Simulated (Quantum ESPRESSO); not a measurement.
**AlN (P6_3mc): potentials for phonons**

Wanted: the same phonon run on AlN (P6_3mc) at several levels.

Method: DFT LDA, scalar-relativistic, plane waves, PseudoDojo norm-conserving pseudopotentials, in Quantum ESPRESSO 7.5.

**Measured values to reproduce.**

“Electronic structure and chemical bonding anisotropy investigation of wurtzite AlN” (2011, arxiv:1112.6088) quotes from earlier work for AlN, wurtzite (literature value): lattice constant a (a lattice parameter, reported experimental value) 3.111 Å [Literature experimental value cited in the paper's theory part].

For AlN, wurtzite (20 um thick crystal grown on sapphire by vapor phase epitaxy, 300 K), “Bond-bending modes and stability of tetrahedral semiconductors under high pressure: a puzzle of AlN” (2003, arxiv:cond-mat/0301045) gives, by Raman, backscattering, 514.5 nm: Raman mode (E2(low), bond-bending E2^1) 249 cm⁻¹; Raman mode (A1(TO)) 610 cm⁻¹; Raman mode (E2(high), E2^2) 657 cm⁻¹; Raman mode (E1(TO)) 669 cm⁻¹.

Most raw output is cut from this account.

The database entry behind the starting cell differs from later determinations by our own check (inner coordinate u about 0.002 short), so it need not match the best structure at ambient conditions.

## (1) The structure

The structure is hexagonal, space group P6_3mc (No. 186). Conventional cell: a = 3.113 Å, b = 3.113 Å, c = 4.981 Å, α = 90.00°, β = 90.00°, γ = 120.00°. Al has 4 N at 1.89 Å nearest. N has 4 Al at 1.89 Å nearest. Farther neighbours and most contacts between anions are not listed.

## (2) A first look

Before anything dear is run, a loose run with smearing shows whether this is a metal and how far the cell is from rest.

File probe.in:

```
 &control
    calculation='scf',
    prefix='x',
    outdir='./tmp',
    pseudo_dir='./pseudo',
    tprnfor=.true.,
    tstress=.true.,
    verbosity='high',
 /
 &system
    ibrav=4,
    celldm(1)=5.88271743,
    celldm(3)=1.60006425,
    nat=4,
    ntyp=2,
    ecutwfc=84.0,
    occupations='smearing',
    smearing='gaussian',
    degauss=0.01,
 /
 &electrons
    conv_thr=1.0d-07,
    mixing_beta=0.7,
    electron_maxstep=100,
 /
ATOMIC_SPECIES
 Al     26.9815  Al.upf
 N      14.0070  N.upf
ATOMIC_POSITIONS crystal
 Al     0.333333330   0.666666670   0.000000000
 Al     0.666666670   0.333333330   0.500000000
 N      0.333333330   0.666666670   0.380000000
 N      0.666666670   0.333333330   0.880000000
K_POINTS automatic
 6 6 4 0 0 0
```

Command:

```
> OMP_NUM_THREADS=1 mpirun -n 8 pw.x -nk 8 -in probe.in > probe.out
```

Run time: 3.2 s. Hardware: 8 MPI ranks of Arm Neoverse V1, shared host; 25 s of CPU time.

This step gave:

| Property | Result |
| --- | --- |
| volume per atom | 10.45 Å³ |
| pressure | -5.879 GPa |
| gap on the k-mesh | 4.256 eV |

A gap of 4.3 eV opens on this mesh, so the crystal is taken as an insulator; the start stands at -5.9 GPa.

## (3) Relaxing the cell and atoms

The relaxation runs at a cutoff a fifth above that of the response, since stress converges more slowly with the basis than frequencies do. Forces and stress are brought to rest with tight thresholds.

File relax.in:

```
 &control
    calculation='vc-relax',
    prefix='x',
    outdir='./tmp',
    pseudo_dir='./pseudo',
    tprnfor=.true.,
    tstress=.true.,
    forc_conv_thr=2.0d-05,
    etot_conv_thr=1.0d-07,
    nstep=40,
 /
 &system
    ibrav=4,
    celldm(1)=5.88271743,
    celldm(3)=1.60006425,
    nat=4,
    ntyp=2,
    ecutwfc=101,
    occupations='fixed',
    nbnd=10,
 /
 &electrons
    conv_thr=1.0d-11,
    mixing_beta=0.7,
    electron_maxstep=100,
 /
 &ions
 /
 &cell
    press_conv_thr=0.2,
 /
ATOMIC_SPECIES
 Al     26.9815  Al.upf
 N      14.0070  N.upf
ATOMIC_POSITIONS crystal
 Al     0.333333330   0.666666670   0.000000000
 Al     0.666666670   0.333333330   0.500000000
 N      0.333333330   0.666666670   0.380000000
 N      0.666666670   0.333333330   0.880000000
K_POINTS automatic
 9 9 4 0 0 0
```

Command:

```
> OMP_NUM_THREADS=1 mpirun -n 8 pw.x -nk 8 -in relax.in > relax.out
```

Run time: 33 s. Hardware: 8 MPI ranks.

The steps of the relaxation:

```tsv
step	energy less that of the first step (eV)	largest force (eV/Å)	pressure (GPa)	volume (Å³)
1	0.0000	0.1141	-5.86	41.80
2	-0.0238	0.0332	0.13	40.57
3	-0.0239	0.0234	0.00	40.59
4	-0.0240	0.0118	-0.03	40.59
5	-0.0240	0.0000	-0.01	40.58
6	-0.0240	0.0001	0.00	40.58
7	-0.0239	0.0002	0.00	40.58
```

```tsv
conventional cell, symmetrised	before	after	change
a (Å)	3.113	3.082	-1.0 %
b (Å)	3.113	3.082	-1.0 %
c (Å)	4.981	4.933	-1.0 %
volume (Å³/atom)	10.45	10.15	-2.9 %
```

The relaxed structure:

```xyz
4
Lattice="3.0820 0.0000 0.0000 -1.5410 2.6691 0.0000 0.0000 0.0000 4.9333" Properties=species:S:1:pos:R:3 pbc="T T T"
Al    0.0000    1.7794   -0.0048
Al    1.5410    0.8897    2.4618
N     0.0000    1.7794    1.8795
N     1.5410    0.8897    4.3461
```

The last row of the table of steps is pw.x's closing run on a basis chosen anew for the final cell, so its energy can jump.

Numbers from this step:

| Item | Value |
| --- | --- |
| volume per atom | 10.15 Å³ |
| pressure | 0.002333 GPa |
| gap on the k-mesh | 4.493 eV |

The volume changes by -2.9 % from the cell with which this run began.

## (4) Self-consistent run for the response

Perturbation theory inherits every error of the wavefunctions, so the threshold is set near the limit of the arithmetic. With a gap, occupations are fixed, which also allows the response to an electric field.

File scf.in:

```
 &control
    calculation='scf',
    prefix='x',
    outdir='./tmp',
    pseudo_dir='./pseudo',
    tprnfor=.true.,
    tstress=.true.,
 /
 &system
    ibrav=4,
    celldm(1)=5.82420106,
    celldm(3)=1.60065709,
    nat=4,
    ntyp=2,
    ecutwfc=84.0,
    occupations='fixed',
    nbnd=10,
 /
 &electrons
    conv_thr=1.0d-12,
    mixing_beta=0.7,
    electron_maxstep=100,
 /
ATOMIC_SPECIES
 Al     26.9815  Al.upf
 N      14.0070  N.upf
ATOMIC_POSITIONS crystal
 Al     0.333333333   0.666666667  -0.000976068
 Al     0.666666667   0.333333333   0.499023932
 N      0.333333333   0.666666667   0.380976068
 N      0.666666667   0.333333333   0.880976068
K_POINTS automatic
 9 9 4 0 0 0
```

Command:

```
> OMP_NUM_THREADS=1 mpirun -n 8 pw.x -nk 8 -in scf.in > scf.out
```

Run time: 7.1 s. Hardware: 8 MPI ranks; 56 s of CPU time.

Read from the output:

- pressure: 0.01333 GPa

The cell stands at 0.013 GPa, close enough for phonons.

## (5) Zone-centre response

At q = 0 one unit cell holds all displacements; symmetry groups them into irreducible representations that are solved one by one. The response to a field gives ε∞ and the Born charges, which polar modes need.

File ph.in:

```
phonons
 &inputph
    prefix='x',
    outdir='./tmp',
    fildyn='g.dyn',
    tr2_ph=1.0d-18,
    epsil=.true.,
 /
0.000000000000 0.000000000000 0.000000000000
```

Command:

```
> OMP_NUM_THREADS=1 mpirun -n 8 ph.x -nk 8 -in ph.in > ph.out
```

Run time: 1.9 min. Hardware: 8 MPI ranks; 15 min of CPU time.

This step gave:

| Item | Value |
| --- | --- |
| miss of the charge sum rule | 0.002640 e |
| largest acoustic frequency at the zone centre before the sum rule | 1.1 cm⁻¹ |
| highest optical zone-centre mode (no LO-TO term) | 735.9 cm⁻¹ |
| lowest optical zone-centre mode | 241.6 cm⁻¹ |
| mean high-frequency dielectric constant | 4.419 |
| largest Born charge in size (third of the trace) | 2.562 e |

Born charge (rows field, columns displacement), before the sum rule (e), principal values of the symmetric part by kind of site:

```tsv
atom	atoms with these values	low	middle	high	mean
Al1	2	2.51	2.51	2.67	2.56
N3	2	-2.67	-2.51	-2.51	-2.56
```

In full for N3:

```
-2.51  0.00  0.00
 0.00 -2.51  0.00
 0.00  0.00 -2.67
```

High-frequency dielectric tensor:

```
4.35 0.00 0.00
0.00 4.35 0.00
0.00 0.00 4.56
```

The acoustic modes at Γ come out as far as 1.1 cm⁻¹ from zero, where they should vanish, a small numerical error; the Born charges miss their sum rule by 0.0026 e, which is good.

## (6) Zone-centre analysis

A rigid shift of the crystal must cost nothing, but grids and finite bases break this; the acoustic sum rule is imposed before the matrix is diagonalised again. With Born charges the intensities follow, and the static dielectric tensor.

File dynmat.in:

```
 &input
    fildyn='g.dyn',
    asr='crystal',
    fileig='dynmat.eig',
    lperm=.true.,
 /
```

Command:

```
> dynmat.x -in dynmat.in > dynmat.out
```

Wall time 0.45 s (1 thread).

Numbers from this step:

```yaml
mean_static_dielectric_constant: 8.377
```

Unit eigenvectors of the mass-weighted matrix after the sum rule; no LO-TO term. Modes at Γ, with each element's share of the kinetic energy:

```tsv
mode	frequency (cm⁻¹)	symmetry	Al %	N %
1	0.0	acoustic	66	34
2	0.0	acoustic	66	34
3	0.0	acoustic	66	34
4	241.6	E2	71	29
5	241.6	E2	71	29
6	554.9	B1	100	0
7	625.4	A1	34	66
8	672.9	E2	29	71
9	672.9	E2	29	71
10	683.5	E1	34	66
11	683.5	E1	34	66
12	735.9	B1	0	100
```

Displacements in mode 4 (241.6 cm⁻¹), the largest set to 1:
```
Al1  0.17  1.00  0.00
Al2 -0.17 -1.00  0.00
N3  -0.15 -0.89  0.00
N4   0.15  0.89  0.00
```

Displacements in mode 12 (735.9 cm⁻¹), the largest set to 1:
```
Al1  0.00  0.00  0.00
Al2  0.00  0.00  0.00
N3   0.00  0.00  1.00
N4   0.00  0.00 -1.00
```

Degenerate modes summed, no LO-TO term. Lines of the infrared spectrum (strongest = 100):

```tsv
position (cm⁻¹)	lines merged	label	IR intensity, relative
242	2	E2	0.0
555	1	B1	0.0
625	1	A1	57
673	2	E2	0.0
684	2	E1	100
736	1	B1	0.0
```

Static dielectric tensor (ions relaxed, fixed cell):

```
7.89 0.00 0.00
0.00 7.89 0.00
0.00 0.00 9.35
```

The rule moves no optical mode by more than 0.1 cm⁻¹.

## (7) The LO-TO splitting (1 0 0)

A longitudinal polar mode sets up a macroscopic field that stiffens it; the term hangs on the direction from which q goes to zero.

File dynmat.in:

```
 &input
    fildyn='g.dyn',
    asr='crystal',
    fileig='dynmat.eig',
    q(1)=1.0,
    q(2)=0.0,
    q(3)=0.0,
 /
```

Command:

```
> dynmat.x -in dynmat.in > dynmat.out
```

Elapsed: 0.45 s, on 1 thread.

Numbers from this step:

```
highest mode moved by the LO-TO term : 920.8 cm⁻¹
```

Zone-centre frequencies as printed; negative means imaginary. Modes:

```tsv
mode	frequency (cm⁻¹)
1	0
2	0
3	0
4	241.6
5	241.6
6	554.9
7	625.4
8	672.9
9	672.9
10	683.5
11	735.9
12	920.8
```

The field moves one mode, from 684 to 921 cm⁻¹; the others stay.

## (8) Modes along a direction of q (0 0 1)

File dynmat.in:

```
 &input
    fildyn='g.dyn',
    asr='crystal',
    fileig='dynmat.eig',
    q(1)=0.0,
    q(2)=0.0,
    q(3)=1.0,
 /
```

Command:

```
> dynmat.x -in dynmat.in > dynmat.out
```

The job ended after 0.45 s (1 thread).

Numbers from this step:

| Property | Result |
| --- | --- |
| highest mode moved by the LO-TO term | 895.5 cm⁻¹ |

Zone-centre frequencies as printed; negative means imaginary. Modes:

```tsv
mode	frequency (cm⁻¹)
1	0
2	0
3	0
4	241.6
5	241.6
6	554.9
7	672.9
8	672.9
9	683.5
10	683.5
11	735.9
12	895.5
```

The field moves one mode, from 625 to 896 cm⁻¹; the others stay.

## (9) The LO-TO splitting (1 1 1)

File dynmat.in:

```
 &input
    fildyn='g.dyn',
    asr='crystal',
    fileig='dynmat.eig',
    q(1)=1.0,
    q(2)=1.0,
    q(3)=1.0,
 /
```

Command:

```
> dynmat.x -in dynmat.in > dynmat.out
```

The job ended after 0.45 s (1 thread).

This step gave:

* highest mode moved by the LO-TO term: 913.2 cm⁻¹

Zone-centre frequencies as printed; negative means imaginary. Modes:

```tsv
mode	frequency (cm⁻¹)
1	0
2	0
3	0
4	241.6
5	241.6
6	554.9
7	644.5
8	672.9
9	672.9
10	683.5
11	735.9
12	913.2
```

The field moves 2 modes; the highest of them now lies at 913 cm⁻¹, where the highest that moved away lay at 684.

## (10) Relaxing the cell and atoms, LDA, JTH PAW

Each level has its own equilibrium cell, and frequencies belong to that cell.

The potential files change with the level, under the same file names as before.

This step: DFT LDA, scalar-relativistic, plane waves, JTH PAW pseudopotentials (Quantum ESPRESSO 7.5).

File relax.in:

```
 &control
    calculation='vc-relax',
    prefix='x',
    outdir='./tmp',
    pseudo_dir='./pseudo',
    tprnfor=.true.,
    tstress=.true.,
    forc_conv_thr=2.0d-05,
    etot_conv_thr=1.0d-07,
    nstep=40,
 /
 &system
    ibrav=4,
    celldm(1)=5.82420106,
    celldm(3)=1.60065709,
    nat=4,
    ntyp=2,
    ecutwfc=60,
    ecutrho=300.0,
    occupations='fixed',
    nbnd=10,
 /
 &electrons
    conv_thr=1.0d-11,
    mixing_beta=0.7,
    electron_maxstep=100,
 /
 &ions
 /
 &cell
    press_conv_thr=0.2,
 /
ATOMIC_SPECIES
 Al     26.9815  Al.upf
 N      14.0070  N.upf
ATOMIC_POSITIONS crystal
 Al     0.333333333   0.666666667  -0.000976068
 Al     0.666666667   0.333333333   0.499023932
 N      0.333333333   0.666666667   0.380976068
 N      0.666666667   0.333333333   0.880976068
K_POINTS automatic
 9 9 4 0 0 0
```

Command:

```
> OMP_NUM_THREADS=1 mpirun -n 8 pw.x -nk 8 -in relax.in > relax.out
```

Elapsed: 9.7 s, on 8 MPI ranks.

Step by step:

```tsv
step	energy less that of the first step (eV)	largest force (eV/Å)	pressure (GPa)	volume (Å³)
1	0.0000	0.0018	0.89	40.58
2	-0.0005	0.0004	-0.08	40.77
3	-0.0005	0.0004	0.00	40.75
4	-0.0005	0.0003	0.00	40.75
5	-0.0006	0.0003	0.00	40.75
```

```tsv
conventional cell, symmetrised	before	after	change
a (Å)	3.082	3.086	+0.1 %
b (Å)	3.082	3.086	+0.1 %
c (Å)	4.933	4.940	+0.1 %
volume (Å³/atom)	10.15	10.19	+0.4 %
```

Final coordinates:

```
CELL_PARAMETERS angstrom
3.08637 0.00000 0.00000
-1.54319 2.67287 0.00000
0.00000 0.00000 4.93995
ATOMIC_POSITIONS crystal
Al 0.33333 0.66667 0.99902
Al 0.66667 0.33333 0.49902
N 0.33333 0.66667 0.38098
N 0.66667 0.33333 0.88098
```

Read from the output:

* volume per atom: 10.19 Å³
* pressure: -0.003667 GPa
* gap on the k-mesh: 4.436 eV

The volume changes by +0.4 % from the cell with which this run began.

## (11) Ground state, LDA, JTH PAW

File scf.in:

```
 &control
    calculation='scf',
    prefix='x',
    outdir='./tmp',
    pseudo_dir='./pseudo',
    tprnfor=.true.,
    tstress=.true.,
 /
 &system
    ibrav=4,
    celldm(1)=5.83239399,
    celldm(3)=1.60056818,
    nat=4,
    ntyp=2,
    ecutwfc=50.0,
    ecutrho=250.0,
    occupations='fixed',
    nbnd=10,
 /
 &electrons
    conv_thr=1.0d-12,
    mixing_beta=0.7,
    electron_maxstep=100,
 /
ATOMIC_SPECIES
 Al     26.9815  Al.upf
 N      14.0070  N.upf
ATOMIC_POSITIONS crystal
 Al     0.333333333   0.666666667  -0.000983616
 Al     0.666666667   0.333333333   0.499016384
 N      0.333333333   0.666666667   0.380983616
 N      0.666666667   0.333333333   0.880983616
K_POINTS automatic
 9 9 4 0 0 0
```

Command:

```
> OMP_NUM_THREADS=1 mpirun -n 8 pw.x -nk 8 -in scf.in > scf.out
```

The job ended after 3 s (8 MPI ranks; 23 s of CPU time).

Read from the output:

```yaml
pressure: -0.2237 GPa
```

## (12) Linear response at Γ, LDA, JTH PAW

It starts from a fresh copy of the ground state of step 11.

ph.in is that of step 5.

Command:

```
> OMP_NUM_THREADS=1 mpirun -n 8 ph.x -nk 8 -in ph.in > ph.out
```

Wall time 58 s (8 MPI ranks); 7.6 min of CPU time.

Read from the output:

```
miss of the charge sum rule                                       : 0.005720 e
largest acoustic frequency at the zone centre before the sum rule : -3.45 cm⁻¹
highest optical zone-centre mode (no LO-TO term)                  : 732.8 cm⁻¹
lowest optical zone-centre mode                                   : 240.1 cm⁻¹
mean high-frequency dielectric constant                           : 4.472
largest Born charge in size (third of the trace)                  : 2.567 e
```

Born charge (rows field, columns displacement), before the sum rule (e), principal values of the symmetric part by kind of site:

```tsv
atom	atoms with these values	low	middle	high	mean
Al1	2	2.51	2.51	2.68	2.57
N3	2	-2.67	-2.51	-2.51	-2.57
```

In full for Al1:

```
2.51 0.00 0.00
0.00 2.51 0.00
0.00 0.00 2.68
```

The acoustic modes at Γ come out as far as 3.5 cm⁻¹ from zero, where they should vanish, a small numerical error; the Born charges miss their sum rule by 0.0057 e, which is good.

## (13) Modes with the sum rule, LDA, JTH PAW

File dynmat.in:

```
 &input
    fildyn='g.dyn',
    asr='crystal',
    fileig='dynmat.eig',
    lperm=.true.,
 /
```

Command:

```
> dynmat.x -in dynmat.in > dynmat.out
```

Run time: 0.45 s. Hardware: 1 thread.

Read from the output:

* mean static dielectric constant: 8.454

Unit eigenvectors of the mass-weighted matrix after the sum rule; no LO-TO term. The modes at Γ (shares of kinetic energy by element, %):

```tsv
mode	frequency (cm⁻¹)	symmetry	Al %	N %
1	0.0	acoustic	66	34
2	0.0	acoustic	66	34
3	0.0	acoustic	66	34
4	240.1	E2	71	29
5	240.1	E2	71	29
6	553.6	B1	100	0
7	623.2	A1	34	66
8	670.3	E2	29	71
9	670.3	E2	29	71
10	681.3	E1	34	66
11	681.3	E1	34	66
12	732.8	B1	0	100
```

With LDA and JTH PAW the highest optical mode lies at 733 cm⁻¹, -0.4 % from the first level, in a cell 0.4 % larger.

## (14) All levels side by side

Crystal sum rule. Levels:

```tsv
functional	potentials	ecutwfc (Ry)	k mesh	volume (Å³/atom)	pressure (GPa)	gap (eV)	optical mode 1 (cm⁻¹)	optical mode 2 (cm⁻¹)	optical mode 3 (cm⁻¹)	optical mode 4 (cm⁻¹)	optical mode 5 (cm⁻¹)	optical mode 6 (cm⁻¹)	optical mode 7 (cm⁻¹)	optical mode 8 (cm⁻¹)	optical mode 9 (cm⁻¹)	mean ε∞	CPU time (s)
LDA	PseudoDojo norm-conserving	84	9x9x4	10.15	0.01	4.493	241.6	241.6	554.9	625.4	672.9	672.9	683.5	683.5	735.9	4.419	970.1
LDA	JTH PAW	50	9x9x4	10.19	-0.22	4.436	240.1	240.1	553.6	623.2	670.3	670.3	681.3	681.3	732.8	4.472	481.1
```

## (15) Results

* space group after relaxation: P6_3mc
* volume per atom: 10.1 Å³
* gap on the k-mesh: 4.49 eV
* highest optical zone-centre mode (no LO-TO term): 735.9 cm⁻¹
* lowest optical zone-centre mode: 241.6 cm⁻¹
* highest mode moved by the LO-TO term: 920.8 cm⁻¹
* mean high-frequency dielectric constant: 4.42
* largest Born charge in size (third of the trace): 2.56 e
* mean static dielectric constant: 8.38
* imaginary optical modes at the zone centre, first level (no q mesh in this session): none
* highest listed optical mode, LDA with PseudoDojo NC: 735.9 cm⁻¹
* highest listed optical mode, LDA with JTH PAW: 732.8 cm⁻¹

What this shows: Counted from their means, the levels span 0.4 % in volume and 0.4 % in the highest listed mode, with one functional throughout. Left out of this account: PBE+D3(BJ) with GBRV ultrasoft, since it is gradient-corrected and no frozen-mode check or second program bears its response out; PBE with PseudoDojo NC, since it is gradient-corrected and no frozen-mode check or second program bears its response out; Wu-Cohen GGA with GBRV ultrasoft, since it is gradient-corrected and no frozen-mode check or second program bears its response out; vdW-DF-cx with GBRV ultrasoft, since it is gradient-corrected and no frozen-mode check or second program bears its response out. What is said of the levels holds for those shown. At the LDA level the optical modes of AlN (P6_3mc) at the zone centre (no LO-TO term) run from 242 to 736 cm⁻¹. Along the directions run, the highest mode that the macroscopic field moves lies at 921 cm⁻¹. Lattice motion raises the mean dielectric constant from 4.419 to 8.377. The Born charge of N is -2.562 e against a formal charge of -3, somewhat under it. Of the 9 optical modes, 4 are Raman active alone, 2 are silent and 3 are both infrared and Raman active. These are harmonic frequencies at zero temperature: anharmonic shifts and linewidths and thermal expansion are left out.

Comparison with the measured values:

| quantity | measured | LDA PseudoDojo norm-conserving, Quantum ESPRESSO | LDA JTH, Quantum ESPRESSO |
| --- | --- | --- | --- |
| lattice constant a (Å) | 3.111 | 3.082 (-0.9 %) | 3.086 (-0.8 %) |
| Raman mode, E2(low), bond-bending E2^1 (cm⁻¹) | 249 | 242 (-3.0 %) | 240 (-3.6 %) |
| Raman mode, A1(TO) (cm⁻¹) | 610 | 625 (+2.5 %) | 623 (+2.2 %) |
| Raman mode, E2(high), E2^2 (cm⁻¹) | 657 | 673 (+2.4 %) | 670 (+2.0 %) |
| Raman mode, E1(TO) (cm⁻¹) | 669 | 684 (+2.2 %) | 681 (+1.8 %) |

Measured values from arxiv:1112.6088 (2011) and arxiv:cond-mat/0301045 (2003).

Verdict: Measured modes were matched to the nearest mode of that symmetry; at LDA PseudoDojo norm-conserving, Quantum ESPRESSO, 4 of them have a partner, and the computed frequencies miss them by 2.5 % on average (mean signed +1.0 %), which is good agreement. The lattice constant a is off by -0.9 % at LDA PseudoDojo norm-conserving, Quantum ESPRESSO: fair agreement. The grades are ours: good and fair within 0.7 and 1.5 % for the lattice constant a and 3 and 7 % for the Raman mode. For lattice constants and Raman mode the calculation has a static lattice, without zero-point motion or thermal expansion (measured at up to 300 K).

[Host names and launcher messages were left out of these logs when they were recorded.]

[Logs are printed without paths, hosts, clocks, repeated set-up lines and the standing remarks that a program may print on its own settings, such as how far it seeks lower states.]

[Hosts, paths, dates, database ids (printed as entryN), source tags and the programs' standing remarks are cut or masked in the printed files.]
